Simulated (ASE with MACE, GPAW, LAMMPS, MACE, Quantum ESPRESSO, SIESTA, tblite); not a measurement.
# Machine-learned potentials on amorphous In2O3 (100 atoms): settings against a plane-wave reference

Aim: run amorphous In2O3 (100 atoms) in machine-learned potentials and see how near its forces come to a plane-wave reference.

Calculated with ASE with MACE; the method is named at each step.

## Step 1: The structure

The cell holds 100 atoms: 40 In and 60 O. Its edges and angles: a = 11.187 Å, b = 11.187 Å, c = 11.187 Å, α = 90.0°, β = 90.0°, γ = 90.0°. 100 atoms (40 Sc, 60 O) placed at random at 3.63 g/cm³, melted at 5000 K for 10 ps at fixed volume with the Morse and Coulomb pair potential with partial charges (Pedone, Malavasi, Menziani, Cormack and Segre, J. Phys. Chem. B 110, 11780 (2006)). Quenched from 5000 K to 300 K at 20 K/ps and fixed volume, held 10 ps at zero pressure, then minimised at fixed cell. Then Sc was replaced by In and the cell scaled by 1.038 (the potential has no terms for the new elements, so the cell is a start for a DFT relaxation).

The yardstick, on the same geometry:

| Item | Value |
| --- | --- |
| method | Kohn-Sham DFT, PBE, SSSP efficiency 1.3.0 pseudopotentials, plane waves (Quantum ESPRESSO 7.5); sssp-pbe-1.3.0-efficiency, cutoffs 60/480 Ry, Γ point |
| r.m.s. force component | 0.2278 eV/Å |
| longest force | 0.855 eV/Å |
| pressure | -1.176 GPa |
| time | 6.5 min on 4 MPI ranks of Arm Neoverse V2, shared host |
| CPU time | 26 min |

## Step 2: MACE MP-0b3 medium potential

Method: machine-learned interatomic potential MACE MP-0b3 medium, trained on PBE(+U) plane-wave data.

The input, run.py:

```python
import numpy as np
from ase.io import read
import mlip  # loads the published weights by name

atoms = read("structure.xyz")
atoms.calc = mlip.calc("mace-mp-0b3-medium")
energy = atoms.get_potential_energy()
forces = atoms.get_forces()
print(f"energy {energy:.6f} eV")
print("forces (eV/A)")
for i, (a, f) in enumerate(zip(atoms, forces)):
    print(f"{i:4d} {a.symbol:2s} {f[0]:10.5f} {f[1]:10.5f} {f[2]:10.5f}")
stress = -atoms.get_stress(voigt=False) * 160.21766
print("stress (GPa, compression positive)")
for row in stress:
    print(" ".join(f"{x:10.4f}" for x in row))
```

The input, structure.xyz:

```xyz
100
Lattice="11.18690 0.00000 0.00000 0.00000 11.18690 0.00000 0.00000 0.00000 11.18690" Properties=species:S:1:pos:R:3 pbc="T T T"
In 6.44791 0.37935 0.22765
In 2.29097 7.64692 7.29520
In 7.49567 6.63540 9.21320
In 9.08477 1.79583 7.32406
In 9.73283 1.02304 2.34433
In 2.79315 4.09306 6.93621
In 9.38626 10.34922 5.39779
In 5.85813 1.57478 6.45685
In 6.98152 2.46425 3.05044
In 0.78532 1.23235 4.90020
In 5.21556 6.70285 6.66348
In 0.12854 9.37171 2.57467
In 4.01934 0.99362 9.13299
In 2.06812 6.62790 2.38807
In 3.27329 0.14409 1.38818
In 10.02917 4.50966 3.57377
In 7.36322 5.66214 1.00839
In 11.05915 4.99540 8.08623
In 3.20863 9.66503 4.63854
In 4.99629 5.00122 3.84113
In 1.57243 3.04552 2.05928
In 6.80913 9.80834 7.03511
In 9.07806 3.18446 10.92457
In 4.63071 3.18625 0.88466
In 8.18311 8.80096 0.67200
In 1.07853 2.60297 10.13041
In 10.17381 8.17136 8.46893
In 4.50362 8.63562 9.47687
In 1.42432 8.78966 10.65127
In 3.71707 2.04944 4.27474
In 1.06801 10.63058 7.71135
In 8.05390 7.46479 4.31669
In 5.93823 3.76036 9.01094
In 0.14028 7.10983 5.09284
In 4.94987 8.19474 1.40138
In 8.07862 4.63999 6.22204
In 2.76887 5.72165 10.15882
In 10.78193 6.02303 0.13682
In 6.12091 10.53784 3.48998
In 9.88754 0.04564 10.58146
O 9.99684 3.63462 6.87536
O 9.73249 10.21901 1.29198
O 6.51022 9.78373 1.53328
O 1.54066 10.20626 1.02013
O 1.86396 4.15716 8.84392
O 10.68640 4.25583 10.08107
O 7.56458 4.63093 10.33312
O 2.14800 2.70421 5.52644
O 10.66112 0.54682 6.60117
O 1.18939 5.91239 6.66392
O 11.00892 2.64581 3.24275
O 0.63240 5.61739 3.54289
O 5.58719 2.02382 10.33479
O 7.91227 10.39811 10.37070
O 10.76359 11.07246 3.81719
O 6.17260 8.16610 8.21208
[... 40 atom lines left out ...]
O 10.90085 1.77793 0.48730
O 5.34544 11.12582 7.85880
O 4.81417 0.29153 4.89237
O 1.62490 5.02381 0.78431
```

Run with:

```sh
$ OMP_NUM_THREADS=1 python run.py > output.txt
```

What it wrote:

```text
energy -551.852846 eV
forces (eV/A)
   0 In    0.30502    0.00044   -0.20942
   1 In   -0.07749   -0.06235    0.29106
   2 In    0.46472    0.03052    0.28049
   3 In    0.30634    0.05694    0.81367
   4 In   -0.54413    0.17216   -0.30373
   5 In    0.23864   -0.08174   -0.35264
   6 In   -0.28372   -0.30445    0.04147
   7 In   -0.18741   -0.01518    0.00034
   8 In    0.36168   -0.10800    0.11350
   9 In    0.33983    0.04208    0.20416
  10 In   -0.21424   -0.03170   -0.34796
  11 In    0.39540   -0.27496   -0.42854
  12 In   -0.18191   -0.14499    0.13137
  13 In    0.08002   -0.15273   -0.20489
  14 In   -0.28149   -0.18075   -0.20055
  15 In   -0.32297    0.07373   -0.70441
  16 In    0.10161    0.05721    0.50915
  17 In   -0.38207    0.15073    0.05912
  18 In   -0.11214   -0.01692    0.41644
  19 In   -0.12830    0.27299   -0.06014
  20 In   -0.07601    0.15813   -0.14575
  21 In    0.07299   -0.15833    0.48449
  22 In   -0.02552   -0.14014    0.21203
  23 In   -0.16886    0.23090   -0.31776
[...]
92 O     0.00760   -0.04496   -0.26448
  93 O     0.17809    0.35960    0.06939
  94 O    -0.09513    0.06062   -0.18823
  95 O     0.06295    0.08059    0.18632
  96 O    -0.01206   -0.00885   -0.00218
  97 O     0.09604    0.04555   -0.23264
  98 O    -0.04469   -0.42940    0.12734
  99 O    -0.13372    0.03399    0.15736
stress (GPa, compression positive)
   -0.6021     0.3477    -0.0121
    0.3477    -0.1369     0.0380
   -0.0121     0.0380    -1.7824
```

Banners, paths, timers and routine set-up lines are dropped from the logs unmarked, and long logs keep their key lines alone; longer cuts are marked.

Numbers from this run, and their distance from the reference:

```
r.m.s. force component                  : 0.2201 eV/Å
r.m.s. difference of force components   : 37.51 meV/Å
longest difference of force vectors     : 145.3 meV/Å
force difference over r.m.s. force      : 16.47 %
slope of forces against the reference's : 0.9532
correlation of force components         : 0.9866
pressure                                : -0.8405 GPa
pressure difference                     : 0.3358 GPa
```

Length of the force difference by element (eV/Å):

| element | atoms | mean | most |
| --- | --- | --- | --- |
| In | 40 | 0.059 | 0.10 |
| O | 60 | 0.061 | 0.15 |

The surroundings of In27, picked at random, nearest first, numbered as they follow in the input and with coordinates relative to it.

| atom | x | y | z | distance (Å) | bonds | Fx | Fy | Fz (eV/Å) |
| --- | --- | --- | --- | --- | --- | --- | --- | --- |
| In27 | 0.00 | 0.00 | 0.00 | 0.00 | 6 | -0.20 | -0.20 | -0.07 |
| O87 | -1.34 | 0.99 | -1.30 | 2.11 | 3 | -0.06 | 0.27 | -0.40 |
| O60 | -0.85 | -1.89 | -0.42 | 2.12 | 4 | -0.23 | -0.05 | -0.28 |
| O77 | 0.87 | 1.68 | 1.03 | 2.15 | 4 | 0.16 | 0.09 | -0.35 |
| O85 | 1.45 | 0.38 | -1.61 | 2.20 | 4 | -0.23 | 0.26 | -0.06 |
| O95 | -1.01 | -0.77 | 2.08 | 2.44 | 4 | -0.10 | 0.06 | -0.19 |
| O57 | 1.80 | -1.24 | 1.12 | 2.46 | 5 | 0.01 | -0.17 | 0.14 |
| In3 | -2.68 | -1.54 | 0.74 | 3.18 | 6 | 0.46 | 0.03 | 0.28 |
| In31 | 2.08 | 2.46 | -0.76 | 3.31 | 6 | 0.39 | 0.14 | -0.01 |
| In18 | 0.89 | -3.18 | -0.38 | 3.32 | 6 | -0.38 | 0.15 | 0.06 |
| In29 | 2.44 | 0.62 | 2.18 | 3.33 | 6 | 0.20 | 0.16 | 0.39 |

Atoms are counted from 1 here, from 0 in the log.

Forces lie 16 % from the reference's.

## Step 3: MACE MPA-0 medium potential

Method: machine-learned interatomic potential MACE MPA-0 medium, trained on PBE(+U) plane-wave data.

Changes to run.py since step 2:

```diff
@@ -5,3 +5,3 @@
 atoms = read("structure.xyz")
-atoms.calc = mlip.calc("mace-mp-0b3-medium")
+atoms.calc = mlip.calc("mace-mpa-0-medium")
 energy = atoms.get_potential_energy()
```

structure.xyz is that of step 2.

What it wrote:

```text
energy -551.412102 eV
forces (eV/A)
   0 In    0.32295    0.00307   -0.27679
   1 In   -0.08508   -0.05250    0.35081
   2 In    0.41033    0.02030    0.29252
   3 In    0.25969    0.05676    0.73359
   4 In   -0.49285    0.13708   -0.31998
   5 In    0.34482   -0.14901   -0.34429
   6 In   -0.18658   -0.29048    0.01763
   7 In   -0.13426   -0.01096    0.06876
   8 In    0.37352   -0.14689    0.09355
   9 In    0.37461    0.01275    0.22217
  10 In   -0.23142   -0.04634   -0.36591
  11 In    0.34872   -0.28388   -0.35420
  12 In   -0.11371   -0.14686    0.04745
  13 In    0.03003   -0.14646   -0.13465
  14 In   -0.26800   -0.16544   -0.18946
  15 In   -0.25169    0.06350   -0.61401
  16 In    0.10537    0.02390    0.45547
  17 In   -0.42729    0.14489    0.01853
  18 In   -0.23824   -0.09258    0.40244
  19 In   -0.10813    0.25034    0.01341
  20 In   -0.06364    0.13379   -0.08655
  21 In    0.08343   -0.10444    0.47487
  22 In   -0.01172   -0.17730    0.23777
  23 In   -0.13951    0.22098   -0.32796
[...]
92 O     0.00032   -0.02940   -0.29112
  93 O     0.11861    0.37704    0.08761
  94 O    -0.07676    0.08403   -0.20353
  95 O     0.14413    0.01390    0.19933
  96 O    -0.00969    0.01491   -0.03454
  97 O     0.06000    0.07221   -0.22557
  98 O    -0.04578   -0.41916    0.15957
  99 O    -0.12278    0.05076    0.14740
stress (GPa, compression positive)
   -0.7924     0.3876    -0.0030
    0.3876    -0.1233     0.0070
   -0.0030     0.0070    -1.9083
```

Compared with the plane-wave run:

| Property | Result |
| --- | --- |
| r.m.s. force component | 0.2126 eV/Å |
| r.m.s. difference of force components | 39.81 meV/Å |
| longest difference of force vectors | 125.8 meV/Å |
| force difference over r.m.s. force | 17.48 % |
| slope of forces against the reference's | 0.9202 |
| correlation of force components | 0.986 |
| pressure | -0.9413 GPa |
| pressure difference | 0.235 GPa |

Against the first run (16 %), the force difference from the reference is 17 %.

## Step 4: MACE MP-0b2 small potential

Method: machine-learned interatomic potential MACE MP-0b2 small, trained on PBE(+U) plane-wave data.

Changes to run.py since step 3:

```diff
@@ -5,3 +5,3 @@
 atoms = read("structure.xyz")
-atoms.calc = mlip.calc("mace-mpa-0-medium")
+atoms.calc = mlip.calc("mace-mp-0b2-small")
 energy = atoms.get_potential_energy()
```

structure.xyz is that of step 3.

What it wrote:

```text
energy -552.778425 eV
forces (eV/A)
   0 In    0.27909    0.01298   -0.24488
   1 In   -0.10124   -0.03603    0.28145
   2 In    0.45253    0.08506    0.34806
   3 In    0.21904    0.09010    0.70857
   4 In   -0.52872    0.18117   -0.32724
   5 In    0.27160   -0.00721   -0.28297
   6 In   -0.22639   -0.34255    0.00975
   7 In   -0.21845   -0.04372   -0.04752
   8 In    0.34565   -0.15283    0.00913
   9 In    0.27560    0.04943    0.10256
  10 In   -0.15343    0.01756   -0.24937
  11 In    0.33046   -0.21359   -0.39947
  12 In   -0.10707   -0.20025    0.14055
  13 In    0.01321   -0.21847   -0.19593
  14 In   -0.29649   -0.12004   -0.20300
  15 In   -0.30348    0.04150   -0.56905
  16 In    0.07677    0.08357    0.46949
  17 In   -0.42116    0.10035    0.11026
  18 In   -0.16233    0.04447    0.36372
  19 In   -0.07236    0.17237   -0.11366
  20 In   -0.05705    0.12241   -0.16293
  21 In    0.05976   -0.12740    0.53037
  22 In   -0.00570   -0.13102    0.19200
  23 In   -0.18060    0.21406   -0.27420
[...]
92 O     0.00784   -0.04600   -0.24032
  93 O     0.20926    0.35197    0.04670
  94 O    -0.06060    0.05666   -0.19461
  95 O     0.04981    0.03735    0.23192
  96 O    -0.04081   -0.03584   -0.04258
  97 O     0.11368    0.08490   -0.19738
  98 O    -0.00644   -0.37371    0.18875
  99 O    -0.10320    0.08837    0.16572
stress (GPa, compression positive)
   -0.3135     0.3127    -0.0131
    0.3127     0.1761     0.0145
   -0.0131     0.0145    -1.5245
```

Compared with the plane-wave run:

- r.m.s. force component: 0.2107 eV/Å
- r.m.s. difference of force components: 48.9 meV/Å
- longest difference of force vectors: 188.4 meV/Å
- force difference over r.m.s. force: 21.47 %
- slope of forces against the reference's: 0.905
- correlation of force components: 0.9781
- pressure: -0.554 GPa
- pressure difference: 0.6223 GPa

Against the first run (16 %), the force difference from the reference is 21 %.

## Step 5: All runs compared

Differences are against the plane-wave reference, forces as r.m.s. over components; share is that over the reference's r.m.s. force, slope the least-squares factor from reference forces to these. Total energies of different programs have different zeros and aren't compared.

| run | Δ force, r.m.s. (meV/Å) | share (%) | slope | Δ pressure (GPa) | cores | CPU time | memory (GiB) |
| --- | --- | --- | --- | --- | --- | --- | --- |
| reference | - | - | - | - | 4 | 26 min | 5.4 |
| MACE MP-0b3 medium potential | 37.5 | 16.5 | 0.953 | 0.336 | 1 | - | - |
| MACE MPA-0 medium potential | 39.8 | 17.5 | 0.920 | 0.235 | 1 | - | - |
| MACE MP-0b2 small potential | 48.9 | 21.5 | 0.905 | 0.622 | 1 | - | - |

CPU time is summed over cores on a shared host, where runs went side by side, so it is rough. Memory under MPI is the largest rank's times the ranks.

## Step 6: Results

```
nearest in forces : MACE MP-0b3 medium potential, 16 %
```

What this shows: Machine-learned potentials differ by 16 % (MACE MP-0b3 medium potential) to 21 % (MACE MP-0b2 small potential); they were trained on other programs' data. The reference's pressure holds the uncorrected Pulay stress of its 60 Ry basis, so small pressure differences, and their order, may be the reference's own error. Machine-learned potentials mimic data converged in k, so the reference's own k-point error enters their differences. The quench rate of 20 K/ps is many orders above laboratory rates, so the cell is likely richer in defects and strain than a real sample. The network of bonds at the start is that of the classical potential that made the cell, and needn't be the one that DFT or experiment would give. The electronic-structure runs sample only Γ, in a cell whose shortest periodic width is 11 Å.

[Also dropped from logs without a mark: logging warnings of Python, and SIESTA's first energy breakdown and zero terms.]

[Logs are printed without paths, hosts, clocks, repeated set-up lines and the standing remarks that a program may print on its own settings, such as how far it seeks lower states.]

[Hosts, paths, dates, database ids (printed as entryN), source tags and the programs' standing remarks are cut or masked in the printed files.]
